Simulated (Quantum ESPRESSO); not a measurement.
# CaF2 (Fluorite): modes at Γ and the response to a field, part 3 of 4

Which modes does CaF2 (Fluorite) have at the zone centre?

Quantum ESPRESSO 7.5; DFT LDA, scalar-relativistic, plane waves, GBRV ultrasoft pseudopotentials.

So far. Step 6 (Modes with the sum rule): The rule moves no optical mode by more than 0.2 cm⁻¹. Step 7 (Modes along a direction of q (1 0 0)): The field moves one mode, from 279 to 487 cm⁻¹; the others stay.

## (9) Linear response at Γ, volume × 0.94

It starts from a fresh copy of the ground state of step 8.

Input file ph.in:

```
phonons
&INPUTPH
  prefix = 'x'
  outdir = './tmp'
  fildyn = 's.dyn'
  tr2_ph = 1.0d-18
  epsil  = .true.
/
0.000000000000 0.000000000000 0.000000000000
```

The run is started by

```sh
> OMP_NUM_THREADS=1 mpirun -n 4 ph.x -nk 4 -in ph.in > ph.out
```

The log of the run:

```text
[banners, grids, parts of the stress and lines that vanish by symmetry left out]
[banner, memory and clock lines left out]
Program PHONON v.7.5

     ./tmp/x.save/

     IMPORTANT: XC functional enforced from input :
     Exchange-correlation= PZ
                           (   1   1   0   0   0   0   0)
     Any further DFT definition will be discarded
     Please, verify this is what you really want

     G-vector sticks info

     Check: negative core charge=   -0.000002
     Reading collected, re-writing distributed wavefunctions in ./tmp/

     Number and degeneracy of irreps per q-point
       N         xq(1)         xq(2)         xq(3)   N irreps
       1   0.000000000   0.000000000   0.000000000       3
        3   3   3

     Calculation of q =    0.0000000   0.0000000   0.0000000

     phonons

     bravais-lattice index     =            2
     lattice parameter (alat)  =       9.8594  a.u.
     unit-cell volume          =     239.6040 (a.u.)^3
     number of atoms/cell      =            3
     number of atomic types    =            2
     kinetic-energy cut-off    =      55.0000  Ry
     charge density cut-off    =     440.0000  Ry
     convergence threshold     =      1.0E-18
     beta                      =       0.7000
     number of iterations used =            4
     Exchange-correlation= PZ
                           (   1   1   0   0   0   0   0)

     celldm(1)=    9.85942  celldm(2)=    0.00000  celldm(3)=    0.00000
     celldm(4)=    0.00000  celldm(5)=    0.00000  celldm(6)=    0.00000

     crystal axes: (cart. coord. in units of alat)
               a(1) = ( -0.5000  0.0000  0.5000 )
               a(2) = (  0.0000  0.5000  0.5000 )
               a(3) = ( -0.5000  0.5000  0.0000 )

     reciprocal axes: (cart. coord. in units 2 pi/alat)
               b(1) = ( -1.0000 -1.0000  1.0000 )
               b(2) = (  1.0000  1.0000  1.0000 )
               b(3) = ( -1.0000  1.0000 -1.0000 )

     Atoms inside the unit cell:

     Cartesian axes

     site n.  atom      mass           positions (alat units)
        1  Ca     40.0780   tau(    1) = (    0.00000    0.00000    0.00000  )
        2  F      18.9984   tau(    2) = (   -0.75000    0.75000    0.75000  )
        3  F      18.9984   tau(    3) = (   -0.25000    0.25000    0.25000  )

     Computing dynamical matrix for
                    q = (   0.0000000   0.0000000   0.0000000 )

     49 Sym.Ops. (with q -> -q+G )

     G cutoff = 1083.4170  (  37461 G-vectors)     FFT grid: ( 48, 48, 48)
     G cutoff =  541.7085  (  13323 G-vectors)  smooth grid: ( 36, 36, 36)
     number of k points=    29
                       cart. coord. in units 2pi/alat
        k(    1) = (   0.0000000   0.0000000   0.0000000), wk =   0.0039062
        k(    2) = (  -0.1250000   0.1250000  -0.1250000), wk =   0.0312500
        k(    3) = (  -0.2500000   0.2500000  -0.2500000), wk =   0.0312500
        [... further k-points left out ...]

     PseudoPot. # 1 for Ca read from file:
     ./pseudo/Ca.upf
     Pseudo is Ultrasoft + core correction, Zval = 10.0
     Using radial grid of  845 points,  6 beta functions with:
                l(1) =   0
                l(2) =   0
                l(3) =   1
                l(4) =   1
                l(5) =   2
                l(6) =   2
     Q(r) pseudized with  8 coefficients,  rinner =    1.500   1.500   1.500
                                                       1.500   1.500

     PseudoPot. # 2 for F  read from file:
     ./pseudo/F.upf
     Pseudo is Ultrasoft, Zval =  7.0
     Using radial grid of  799 points,  4 beta functions with:
                l(1) =   0
                l(2) =   0
                l(3) =   1
                l(4) =   1
     Q(r) pseudized with  8 coefficients,  rinner =    0.950   0.950   0.950

     Mode symmetry, O_h (m-3m)  point group:

     Electric field:
     Dielectric constant
     Born effective charges as d Force / d E

     Atomic displacements:
     There are    3 irreducible representations

     Representation     1      3 modes -  To be done

     Representation     2      3 modes -  To be done

     Representation     3      3 modes -  To be done

     Alpha used in Ewald sum =   2.8000

     Electric Fields Calculation

      iter #   1   av.it.:   5.0
      thresh= 1.000E-02 alpha_mix =  0.700 |ddv_scf|^2 =  7.804E-09

      iter #   2   av.it.:  10.4
      thresh= 8.834E-06 alpha_mix =  0.700 |ddv_scf|^2 =  8.716E-10

      iter #   3   av.it.:  10.3
      thresh= 2.952E-06 alpha_mix =  0.700 |ddv_scf|^2 =  1.308E-11

      iter #   4   av.it.:  10.4
      thresh= 3.616E-07 alpha_mix =  0.700 |ddv_scf|^2 =  2.242E-13

      iter #   5   av.it.:   9.8
      thresh= 4.735E-08 alpha_mix =  0.700 |ddv_scf|^2 =  2.460E-15

      iter #   6   av.it.:  10.3
      thresh= 4.960E-09 alpha_mix =  0.700 |ddv_scf|^2 =  2.472E-18

      iter #   7   av.it.:  10.3
      thresh= 1.572E-10 alpha_mix =  0.700 |ddv_scf|^2 =  1.368E-19

     End of electric fields calculation

          Dielectric constant in cartesian axis

          (       2.407103892       0.000000000      -0.000000000 )
          (       0.000000000       2.407103892      -0.000000000 )
          (      -0.000000000      -0.000000000       2.407103892 )

          Effective charges (d Force / dE) in cartesian axis without acoustic sum rule applied (asr)

           atom    1  Ca    Mean Z*:        2.39493
      Ex  (        2.39493        0.00000        0.00000 )
      Ey  (       -0.00000        2.39493       -0.00000 )
      Ez  (        0.00000       -0.00000        2.39493 )
           atom    2  F     Mean Z*:       -1.19564
      Ex  (       -1.19564       -0.00000        0.00000 )
      Ey  (       -0.00000       -1.19564        0.00000 )
      Ez  (        0.00000        0.00000       -1.19564 )
           atom    3  F     Mean Z*:       -1.19564
      Ex  (       -1.19564       -0.00000       -0.00000 )
      Ey  (       -0.00000       -1.19564       -0.00000 )
      Ez  (       -0.00000       -0.00000       -1.19564 )

          Effective charges Sum: Mean:        0.00366
              0.00366       -0.00000       -0.00000
             -0.00000        0.00366       -0.00000
             -0.00000        0.00000        0.00366

          Effective charges (d Force / dE) in cartesian axis with asr applied:
           atom    1  Ca    Mean Z*:        2.39371
      E*x (        2.39371        0.00000        0.00000 )
      E*y (        0.00000        2.39371       -0.00000 )
      E*z (        0.00000       -0.00000        2.39371 )
           atom    2  F     Mean Z*:       -1.19686
      E*x (       -1.19686       -0.00000        0.00000 )
      E*y (       -0.00000       -1.19686        0.00000 )
      E*z (        0.00000        0.00000       -1.19686 )
           atom    3  F     Mean Z*:       -1.19686
      E*x (       -1.19686       -0.00000       -0.00000 )
      E*y (       -0.00000       -1.19686       -0.00000 )
      E*z (       -0.00000       -0.00000       -1.19686 )

     Representation #   1 modes #   1   2   3

     Self-consistent Calculation

      iter #   1   av.it.:   5.7
      thresh= 1.000E-02 alpha_mix =  0.700 |ddv_scf|^2 =  7.407E-07

      iter #   2   av.it.:  10.0
      thresh= 8.607E-05 alpha_mix =  0.700 |ddv_scf|^2 =  8.265E-10

      iter #   3   av.it.:  10.5
      thresh= 2.875E-06 alpha_mix =  0.700 |ddv_scf|^2 =  9.295E-12

      iter #   4   av.it.:  10.7
      thresh= 3.049E-07 alpha_mix =  0.700 |ddv_scf|^2 =  3.850E-14

      iter #   5   av.it.:   9.8
      thresh= 1.962E-08 alpha_mix =  0.700 |ddv_scf|^2 =  6.900E-17

      iter #   6   av.it.:  10.6
      thresh= 8.306E-10 alpha_mix =  0.700 |ddv_scf|^2 =  7.739E-19

     End of self-consistent calculation

     Convergence has been achieved

     Representation #   2 modes #   4   5   6

     Self-consistent Calculation

      iter #   1   av.it.:   5.8
      thresh= 1.000E-02 alpha_mix =  0.700 |ddv_scf|^2 =  4.131E-07

[...]
End of self-consistent calculation

     Convergence has been achieved

     Representation #   3 modes #   7   8   9

     Self-consistent Calculation

      iter #   1   av.it.:   5.9
      thresh= 1.000E-02 alpha_mix =  0.700 |ddv_scf|^2 =  7.339E-07

      iter #   2   av.it.:  10.5
      thresh= 8.567E-05 alpha_mix =  0.700 |ddv_scf|^2 =  7.471E-08

      iter #   3   av.it.:  10.5
      thresh= 2.733E-05 alpha_mix =  0.700 |ddv_scf|^2 =  3.981E-10

      iter #   4   av.it.:  10.0
      thresh= 1.995E-06 alpha_mix =  0.700 |ddv_scf|^2 =  6.254E-13

      iter #   5   av.it.:  10.7
      thresh= 7.908E-08 alpha_mix =  0.700 |ddv_scf|^2 =  3.568E-15

      iter #   6   av.it.:  10.6
      thresh= 5.973E-09 alpha_mix =  0.700 |ddv_scf|^2 =  1.928E-17

      iter #   7   av.it.:  10.8
      thresh= 4.391E-10 alpha_mix =  0.700 |ddv_scf|^2 =  4.202E-19

     End of self-consistent calculation

     Convergence has been achieved

     Number of q in the star =    1
     List of q in the star:
          1   0.000000000   0.000000000   0.000000000

          Dielectric constant in cartesian axis

          (       2.407103892       0.000000000      -0.000000000 )
          (       0.000000000       2.407103892      -0.000000000 )
          (      -0.000000000      -0.000000000       2.407103892 )

          Effective charges (d Force / dE) in cartesian axis without acoustic sum rule applied (asr)

           atom    1  Ca    Mean Z*:        2.39493
      Ex  (        2.39493        0.00000        0.00000 )
      Ey  (       -0.00000        2.39493       -0.00000 )
      Ez  (        0.00000       -0.00000        2.39493 )
           atom    2  F     Mean Z*:       -1.19564
      Ex  (       -1.19564       -0.00000        0.00000 )
      Ey  (       -0.00000       -1.19564        0.00000 )
      Ez  (        0.00000        0.00000       -1.19564 )
           atom    3  F     Mean Z*:       -1.19564
      Ex  (       -1.19564       -0.00000       -0.00000 )
      Ey  (       -0.00000       -1.19564       -0.00000 )
      Ez  (       -0.00000       -0.00000       -1.19564 )

          Effective charges Sum: Mean:        0.00366
              0.00366       -0.00000       -0.00000
             -0.00000        0.00366       -0.00000
             -0.00000        0.00000        0.00366

          Effective charges (d Force / dE) in cartesian axis with asr applied:
           atom    1  Ca    Mean Z*:        2.39371
      E*x (        2.39371        0.00000        0.00000 )
      E*y (        0.00000        2.39371       -0.00000 )
      E*z (        0.00000       -0.00000        2.39371 )
           atom    2  F     Mean Z*:       -1.19686
      E*x (       -1.19686       -0.00000        0.00000 )
      E*y (       -0.00000       -1.19686        0.00000 )
      E*z (        0.00000        0.00000       -1.19686 )
           atom    3  F     Mean Z*:       -1.19686
      E*x (       -1.19686       -0.00000       -0.00000 )
      E*y (       -0.00000       -1.19686       -0.00000 )
      E*z (       -0.00000       -0.00000       -1.19686 )

     Diagonalizing the dynamical matrix

     q = (    0.000000000   0.000000000   0.000000000 )

 **************************************************************************
     freq (    1) =      -0.357192 [THz] =     -11.914634 [cm-1]
     freq (    2) =      -0.357192 [THz] =     -11.914634 [cm-1]
     freq (    3) =      -0.357192 [THz] =     -11.914634 [cm-1]
     freq (    4) =       9.693355 [THz] =     323.335508 [cm-1]
     freq (    5) =       9.693355 [THz] =     323.335508 [cm-1]
     freq (    6) =       9.693355 [THz] =     323.335508 [cm-1]
     freq (    7) =      11.227635 [THz] =     374.513587 [cm-1]
     freq (    8) =      11.227635 [THz] =     374.513587 [cm-1]
     freq (    9) =      11.227635 [THz] =     374.513587 [cm-1]
 **************************************************************************

     Mode symmetry, O_h (m-3m)  point group:

     freq (   1-   3) =        -11.9  [cm-1]   --> T_1u G_15  G_4- I
     freq (   4-   6) =        323.3  [cm-1]   --> T_1u G_15  G_4- I
     freq (   7-   9) =        374.5  [cm-1]   --> T_2g G_25' G_5+ R
```

Elapsed: 2.5 min, on 4 MPI ranks of Intel Xeon Platinum 8488C (Sapphire Rapids), shared host.

This step gave:

- miss of the charge sum rule: 0.003650 e
- largest acoustic frequency at the zone centre before the sum rule: -11.91 cm⁻¹
- highest optical zone-centre mode (no LO-TO term): 374.5 cm⁻¹
- lowest optical zone-centre mode: 323.3 cm⁻¹
- mean high-frequency dielectric constant: 2.407
- largest Born charge in size (third of the trace): 2.395 e

Born charge (rows field, columns displacement), before the sum rule (e), principal values of the symmetric part by kind of site:

| atom | atoms with these values | low | middle | high | mean |
| --- | --- | --- | --- | --- | --- |
| Ca1 | 1 | 2.39 | 2.39 | 2.39 | 2.39 |
| F2 | 2 | -1.20 | -1.20 | -1.20 | -1.20 |

In full for Ca1:

```
2.39 0.00 0.00
0.00 2.39 0.00
0.00 0.00 2.39
```

High-frequency dielectric tensor:

```
2.41 0.00 0.00
0.00 2.41 0.00
0.00 0.00 2.41
```

The highest optical mode without the LO-TO term lies at 374.5 cm⁻¹, and the lowest at 323.3 cm⁻¹.

## (10) Ground state, volume × 0.97

Input file scf.in:

```
&CONTROL
  calculation = 'scf'
  prefix      = 'x'
  outdir      = './tmp'
  pseudo_dir  = './pseudo'
  tprnfor     = .true.
  tstress     = .true.
/
&SYSTEM
  ibrav       = 2
  celldm(1)   = 9.96321071
  nat         = 3
  ntyp        = 2
  ecutwfc     = 55.0
  ecutrho     = 440.0
  occupations = 'fixed'
  nbnd        = 14
/
&ELECTRONS
  conv_thr         = 1.0d-12
  mixing_beta      = 0.7
  electron_maxstep = 100
/
ATOMIC_SPECIES
 Ca     40.0780  Ca.upf
 F      18.9984  F.upf
ATOMIC_POSITIONS crystal
 Ca     0.000000000   0.000000000   0.000000000
 F      0.750000000   0.750000000   0.750000000
 F      0.250000000   0.250000000   0.250000000
K_POINTS automatic
 8 8 8 0 0 0
```

The run is started by

```sh
> OMP_NUM_THREADS=1 mpirun -n 4 pw.x -nk 4 -in scf.in > scf.out
```

The log of the run:

```text
[banners, grids, parts of the stress and lines that vanish by symmetry left out]
[banner, memory and clock lines left out]
Program PWSCF v.7.5

[...]
kinetic-energy cutoff     =      55.0000  Ry
     charge density cutoff     =     440.0000  Ry
     scf convergence threshold =      1.0E-12
[...]
Exchange-correlation=  SLA  PZ   NOGX NOGC
                           (   1   1   0   0   0   0   0)
[...]
48 Sym. Ops., with inversion, found
[...]
number of k points=    29
[...]
End of self-consistent calculation
[...]
highest occupied, lowest unoccupied level (ev):     4.0333   11.5794
!    total energy              =    -172.59364801 Ry
[...]
convergence has been achieved in  12 iterations
[...]
atom    1 type  1   force =     0.00000000    0.00000000   -0.00000000
     atom    2 type  2   force =     0.00000000    0.00000000    0.00000000
     atom    3 type  2   force =     0.00000000    0.00000000    0.00000000
     Total force =     0.000000     Total SCF correction =     0.000000
[...]
total   stress  (Ry/bohr**3)                   (kbar)     P=       33.15
[...]
XML data file, charge density, pseudopotentials, collected wavefunctions
```

Wall time 11 s (4 MPI ranks); 39 s of CPU time.

Read from the output:

```yaml
volume_per_atom: 12.21 Å³
pressure: 3.315 GPa
gap_on_the_k_mesh: 7.546 eV
```

## (11) Linear response at Γ, volume × 0.97

It starts from a fresh copy of the ground state of step 10.

ph.in is that of step 9.

The run is started by

```sh
> OMP_NUM_THREADS=1 mpirun -n 4 ph.x -nk 4 -in ph.in > ph.out
```

The log of the run:

```text
[banners, grids, parts of the stress and lines that vanish by symmetry left out]
[banner, memory and clock lines left out]
Program PHONON v.7.5

[...]
Exchange-correlation= PZ
                           (   1   1   0   0   0   0   0)
[...]
kinetic-energy cut-off    =      55.0000  Ry
     charge density cut-off    =     440.0000  Ry
     convergence threshold     =      1.0E-18
[...]
Exchange-correlation= PZ
                           (   1   1   0   0   0   0   0)
[...]
q = (   0.0000000   0.0000000   0.0000000 )
     49 Sym.Ops. (with q -> -q+G )
     G cutoff = 1106.3475  (  38517 G-vectors)     FFT grid: ( 48, 48, 48)
     G cutoff =  553.1738  (  13635 G-vectors)  smooth grid: ( 36, 36, 36)
     number of k points=    29
[...]
Mode symmetry, O_h (m-3m)  point group:
[...]
Dielectric constant
[...]
End of electric fields calculation
          Dielectric constant in cartesian axis
[...]
Effective charges Sum: Mean:        0.00368
[...]
Effective charges (d Force / dE) in cartesian axis with asr applied:
           atom    1  Ca    Mean Z*:        2.38429
[...]
atom    2  F     Mean Z*:       -1.19215
[...]
atom    3  F     Mean Z*:       -1.19215
[...]
q = (    0.000000000   0.000000000   0.000000000 )
[...]
freq (    1) =      -0.356436 [THz] =     -11.889415 [cm-1]
     freq (    2) =      -0.356436 [THz] =     -11.889415 [cm-1]
     freq (    3) =      -0.356436 [THz] =     -11.889415 [cm-1]
     freq (    4) =       9.004852 [THz] =     300.369533 [cm-1]
     freq (    5) =       9.004852 [THz] =     300.369533 [cm-1]
     freq (    6) =       9.004852 [THz] =     300.369533 [cm-1]
     freq (    7) =      10.674688 [THz] =     356.069263 [cm-1]
     freq (    8) =      10.674688 [THz] =     356.069263 [cm-1]
     freq (    9) =      10.674688 [THz] =     356.069263 [cm-1]
[...]
Mode symmetry, O_h (m-3m)  point group:
     freq (   1-   3) =        -11.9  [cm-1]   --> T_1u G_15  G_4- I
     freq (   4-   6) =        300.4  [cm-1]   --> T_1u G_15  G_4- I
     freq (   7-   9) =        356.1  [cm-1]   --> T_2g G_25' G_5+ R
```

The job ended after 2.9 min (4 MPI ranks).

Numbers from this step:

```
miss of the charge sum rule                                       : 0.003680 e
largest acoustic frequency at the zone centre before the sum rule : -11.89 cm⁻¹
highest optical zone-centre mode (no LO-TO term)                  : 356.1 cm⁻¹
lowest optical zone-centre mode                                   : 300.4 cm⁻¹
mean high-frequency dielectric constant                           : 2.384
largest Born charge in size (third of the trace)                  : 2.385 e
```

Born charge (rows field, columns displacement), before the sum rule (e), principal values of the symmetric part by kind of site:

| atom | atoms with these values | low | middle | high | mean |
| --- | --- | --- | --- | --- | --- |
| Ca1 | 1 | 2.39 | 2.39 | 2.39 | 2.39 |
| F2 | 2 | -1.19 | -1.19 | -1.19 | -1.19 |

In full for F2:

```
-1.19  0.00  0.00
 0.00 -1.19  0.00
 0.00  0.00 -1.19
```

The highest optical mode without the LO-TO term lies at 356.1 cm⁻¹, -18.4 from the run before, and the lowest at 300.4 cm⁻¹.

## (12) Self-consistent run for the response, volume × 1.03

Changes to scf.in since step 10:

```diff
@@ -10,3 +10,3 @@
   ibrav       = 2
-  celldm(1)   = 9.96321071
+  celldm(1)   = 10.16454194
   nat         = 3
```

The run is started by

```sh
> OMP_NUM_THREADS=1 mpirun -n 4 pw.x -nk 4 -in scf.in > scf.out
```

The log of the run:

```text
[banners, grids, parts of the stress and lines that vanish by symmetry left out]
[banner, memory and clock lines left out]
Program PWSCF v.7.5

[...]
kinetic-energy cutoff     =      55.0000  Ry
     charge density cutoff     =     440.0000  Ry
     scf convergence threshold =      1.0E-12
[...]
Exchange-correlation=  SLA  PZ   NOGX NOGC
                           (   1   1   0   0   0   0   0)
[...]
48 Sym. Ops., with inversion, found
[...]
number of k points=    29
[...]
End of self-consistent calculation
[...]
highest occupied, lowest unoccupied level (ev):     3.3963   10.5712
!    total energy              =    -172.59378467 Ry
[...]
convergence has been achieved in  12 iterations
[...]
atom    1 type  1   force =     0.00000000    0.00000000    0.00000000
     atom    2 type  2   force =     0.00000000    0.00000000   -0.00000000
     atom    3 type  2   force =    -0.00000000   -0.00000000    0.00000000
     Total force =     0.000000     Total SCF correction =     0.000000
[...]
total   stress  (Ry/bohr**3)                   (kbar)     P=      -28.08
[...]
XML data file, charge density, pseudopotentials, collected wavefunctions
```

The job ended after 14 s (4 MPI ranks; 51 s of CPU time).

This step gave:

```
volume per atom   : 12.97 Å³
pressure          : -2.808 GPa
gap on the k-mesh : 7.175 eV
```

[end of part 3 of 4]

[Host names and launcher messages were left out of these logs when they were recorded.]

[Logs are printed without paths, hosts, clocks, repeated set-up lines and the standing remarks that a program may print on its own settings, such as how far it seeks lower states.]

[Hosts, paths, dates, database ids (printed as entryN), source tags and the programs' standing remarks are cut or masked in the printed files.]
